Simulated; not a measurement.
## TePt (R-3m): coupling and resistivity by level of theory

Wanted: the spread of λ and resistivity of TePt (R-3m) over levels of theory. The first relaxation steps of the session are not shown, so no cell shown is the starting entry, unless a step says so.

Calculated with an electronic-structure code; DFT PBEsol, scalar-relativistic, plane waves, PAW, in the first sound run; inputs show where later runs differ.

The experiments to compare with:

“Electronic and topological properties of the van der Waals layered superconductor PtTe” (2022, arxiv:2203.06655) reports for PtTe, by low-temperature heat capacity (flux-grown crystals): Sommerfeld coefficient γ (electronic heat capacity coefficient per formula unit, fit 0.63 to …) 3 mJ/(mol K²).

## Step 1: The cell after earlier relaxation steps

Symmetry: R-3m, No. 166, trigonal system. The conventional cell has a = 3.961 Å, b = 3.961 Å, c = 19.870 Å, α = 90.00°, β = 90.00°, γ = 120.00°. Te has 3 Pt at 2.60 Å nearest. Nearest to Pt lie 3 Te at 2.60 Å and 3 Pt at 2.71 Å. Farther neighbours and most contacts between anions are not listed.

## Step 2: Tight relaxation

Residual forces and stress shift phonon frequencies, so the cell is relaxed again, with tight thresholds and the mesh and smearing of this input. Earlier relaxation steps are not shown.

input.yaml

```yaml
crystal:
  lattice:
    - [1.9806566643, 1.1435326583, 6.6233866493]
    - [-1.9806566643, 1.1435326583, 6.6233866493]
    - [0.0, -2.2870653166, 6.6233866493]
  atoms:
    - { symbol: Te, position: [0.598428031, 0.598428031, 0.598428031] }
    - { symbol: Te, position: [0.401571969, 0.401571969, 0.401571969] }
    - { symbol: Pt, position: [0.8699391236, 0.8699391236, 0.8699391236] }
    - { symbol: Pt, position: [0.1300608764, 0.1300608764, 0.1300608764] }
kpoints:
  mp_grid: { grid: [9, 9, 9] }
hamiltonian:
  xc: pbesol
scf:
  occupations: { method: methfessel_paxton, width: 0.2 }
output:
  forces: true
  stress: true
  eigenvalues: true
relax:
  adjacent_minimum: "off"
  f_tol: 0.001
  max_steps: 60
  cell: { stress_tol: 0.01 }
```

Launch:

```
dft run input.yaml --threads 8 --pin off --max-ram 16384MiB --backend cpu --events-out ev --progress --plain --runs-dir out
```

Numbers of over 12 decimals in the logs are rounded to 6 here.

The program printed:

```text
[the first part of the log is left out]
  E_aug_tail   = -0.000058  (compensation charges beyond the density's cutoff)
  E_ewald      = -7859.527933
  E_core_change = 1.323593  (= ΣΔE_core)
  E_smearing   = 0.001208  (= −TS)
  E_closure    = 0.000000  (closes the sum)
  Σ components = -38572.015670   (vs F -38572.015670, Δ=0.00e0)
--- Forces (eV/Å), atoms counted from 1 ---
  atom   1  Te    -0.00000000    -0.00000000     0.00003047
  atom   2  Te     0.00000000     0.00000000    -0.00003047
  atom   3  Pt    -0.00000000    -0.00000000    -0.00013701
  atom   4  Pt     0.00000000     0.00000000     0.00013701
  max |Σ_I F_I| component: 5.78e-19 eV/Å
--- Stress (GPa, compression-positive) ---
        0.001219      -0.000000       0.000000
       -0.000000       0.001219       0.000000
        0.000000       0.000000      -0.002947
  P = ⅓ Tr σ = -0.0002 GPa (-0.002 kbar)
--- Band table (eV; the first three rows and the last of 85) ---
  k-point 0: bands = ["-83.9100", "-83.8870", "-38.2261", "-38.2261", "-38.0873", "-38.0873", "-38.0474", "-37.9432", "-22.7388", "-22.7388", "-22.7346", "-22.7346", "-22.7114", "-22.7114", "-22.7087", "-22.7087", "-22.7022", "-22.7005", "1.1566", "2.7637", "7.6612", "9.0104", "9.0104", "9.7026", "9.7026", "10.1560", "11.4947", "11.4947", "12.6089", "12.6089", "12.8154", "15.1886", "15.1886", "15.4236", "15.7861", "17.4146", "17.4146", "19.1405", "20.6801", "20.9184", "20.9184"]
  k-point 1: bands = ["-83.9094", "-83.8876", "-38.2281", "-38.2261", "-38.1028", "-38.0855", "-38.0324", "-37.9434", "-22.7388", "-22.7384", "-22.7347", "-22.7341", "-22.7117", "-22.7115", "-22.7089", "-22.7083", "-22.7019", "-22.7001", "1.2853", "2.8062", "7.7949", "9.0366", "9.0814", "9.5289", "9.8662", "10.2027", "11.1570", "11.3044", "12.5851", "12.6233", "12.8780", "14.0826", "15.1227", "15.7137", "16.4013", "16.6847", "17.0736", "19.6762", "20.2682", "20.8645", "21.2556"]
  k-point 2: bands = ["-83.9076", "-83.8893", "-38.2330", "-38.2259", "-38.1273", "-38.0812", "-38.0090", "-37.9444", "-22.7388", "-22.7376", "-22.7352", "-22.7331", "-22.7125", "-22.7117", "-22.7092", "-22.7075", "-22.7012", "-22.6992", "1.6395", "2.9290", "8.0723", "8.8084", "9.1409", "9.5605", "10.1888", "10.3093", "10.9216", "10.9960", "12.4008", "12.5038", "12.7745", "13.0609", "14.4060", "14.9416", "15.8922", "16.3779", "17.6847", "19.1983", "20.0406", "21.1186", "21.9697"]
  k-point 84: bands = ["-83.9094", "-83.8876", "-38.2281", "-38.2261", "-38.1028", "-38.0855", "-38.0324", "-37.9434", "-22.7389", "-22.7385", "-22.7347", "-22.7341", "-22.7121", "-22.7120", "-22.7084", "-22.7079", "-22.7028", "-22.6993", "1.8172", "2.0074", "8.8917", "9.0444", "9.1846", "9.4349", "9.7336", "9.8191", "11.3666", "11.4959", "12.4782", "12.6200", "12.9985", "13.0696", "14.6957", "15.1760", "16.0813", "16.9673", "18.0856", "19.7979", "20.0067", "20.6451", "21.0287"]
--- Relaxed structure (5 steps of the walk, 4 accepted, 1 SCFs on fresh bases) ---
  F+E_penalty+E_count = -38572.01566975 eV   max|allowed force component| = 1.370e-4 eV/Å   (the final SCF, on the basis selected at the relaxed cell)
  cell:  # Å, volume = 90.0496 Å³
    - [1.980433, 1.143404, 6.627818]
    - [-1.980433, 1.143404, 6.627818]
    - [0, -2.286807, 6.627818]
  atoms:
    - { symbol: Te, position: [0.598377, 0.598377, 0.598377] }
    - { symbol: Te, position: [0.401623, 0.401623, 0.401623] }
    - { symbol: Pt, position: [0.869917, 0.869917, 0.869917] }
    - { symbol: Pt, position: [0.130083, 0.130083, 0.130083] }
```

Run time: 14 s. Hardware: 8 threads of Arm Neoverse V1, shared host; peak memory 0.7 GiB; 1.8 min of CPU time.

Little changed from the start: no atom moved by 0.005 Å and no cell edge by 0.1 %.

This step gave:

- pressure: -1.69e-4 GPa
- volume per atom: 22.51 Å³
- metallic on mesh: yes
- gap on the k-mesh: 0 eV

The largest force is now 1.4e-4 eV/Å and the largest stress component 0.0029 GPa.

## Step 3: Tight relaxation (LDA, PAW)

The cell is relaxed at this level, with tight thresholds.

This step: DFT LDA, scalar-relativistic, plane waves, PAW.

Changes to input.yaml since step 2:

```diff
@@ -13,3 +13,3 @@
 hamiltonian:
-  xc: pbesol
+  xc: lda
 scf:
```

Total energies of two functionals don't compare.

The program printed:

```text
[the first part of the log is left out]
  E_aug_tail   = -0.000105  (compensation charges beyond the density's cutoff)
  E_ewald      = -7940.294367
  E_core_change = 2.285061  (= ΣΔE_core)
  E_smearing   = 0.000808  (= −TS)
  E_closure    = 0.000000  (closes the sum)
  Σ components = -38145.751979   (vs F -38145.751979, Δ=0.00e0)
--- Forces (eV/Å), atoms counted from 1 ---
  atom   1  Te    -0.00000000     0.00000000     0.00001152
  atom   2  Te     0.00000000    -0.00000000    -0.00001152
  atom   3  Pt     0.00000000    -0.00000000     0.00001490
  atom   4  Pt    -0.00000000     0.00000000    -0.00001490
  max |Σ_I F_I| component: 2.60e-18 eV/Å
--- Stress (GPa, compression-positive) ---
        0.002528      -0.000000      -0.000000
       -0.000000       0.002528       0.000000
       -0.000000       0.000000       0.000519
  P = ⅓ Tr σ = 0.0019 GPa (0.019 kbar)
--- Band table (eV; the first three rows and the last of 85) ---
[...]
--- Relaxed structure (7 steps of the walk, 6 accepted, 1 SCFs on fresh bases) ---
[...]
cell:  # Å, volume = 88.0289 Å³
    - [1.966351, 1.135274, 6.572222]
    - [-1.966351, 1.135274, 6.572222]
    - [0, -2.270547, 6.572222]
  atoms:
    - { symbol: Te, position: [0.598936, 0.598936, 0.598936] }
    - { symbol: Te, position: [0.401064, 0.401064, 0.401064] }
    - { symbol: Pt, position: [0.870007, 0.870007, 0.870007] }
    - { symbol: Pt, position: [0.129993, 0.129993, 0.129993] }
```

It took 19 s on 8 threads; peak memory 0.69 GiB.

The steps of the relaxation:

```csv
step,energy less that of the first step (eV),largest force component (eV/Å),pressure (GPa),volume (Å³)
1,0.0000,0.1714,-2.56,90.01
2,0.0303,0.2938,5.11,84.73
3,-0.0147,0.0171,-0.22,88.21
4,-0.0149,0.0117,-0.01,87.98
5,-0.0149,0.0070,0.03,88.03
6,-0.0149,0.0011,0.00,88.03
7,-0.0149,0.0000,0.00,88.03
8,-0.0143,0.0000,0.00,88.03
```

The log counts 1 steps on a newly chosen plane-wave basis, not all of them marked here; energy and pressure can jump at such steps. Relaxation step 2 was tried and not accepted.

```csv
"conventional cell, symmetrised",before,after,change
a (Å),3.961,3.933,-0.7 %
b (Å),3.961,3.933,-0.7 %
c (Å),19.870,19.717,-0.8 %
volume (Å³/atom),22.50,22.01,-2.2 %
```

The atoms that moved most (Å, as changes of fractional coordinates times the final cell):

```csv
atom,dx,dy,dz,length
Te2,0.000,0.000,-0.010,0.010
Te1,0.000,0.000,0.010,0.010
```

Numbers from this step:

```yaml
pressure: 0.001858 GPa
volume_per_atom: 22.01 Å³
```

The largest force is now 1.5e-5 eV/Å and the largest stress component 0.0025 GPa, small enough for phonons.

(Continued in part 2 of 5.)

[Logs are printed without paths, hosts, clocks, repeated set-up lines and the standing remarks that a program may print on its own settings, such as how far it seeks lower states.]

[Hosts, paths, dates, database ids (printed as entryN), source tags and the programs' standing remarks are cut or masked in the printed files.]
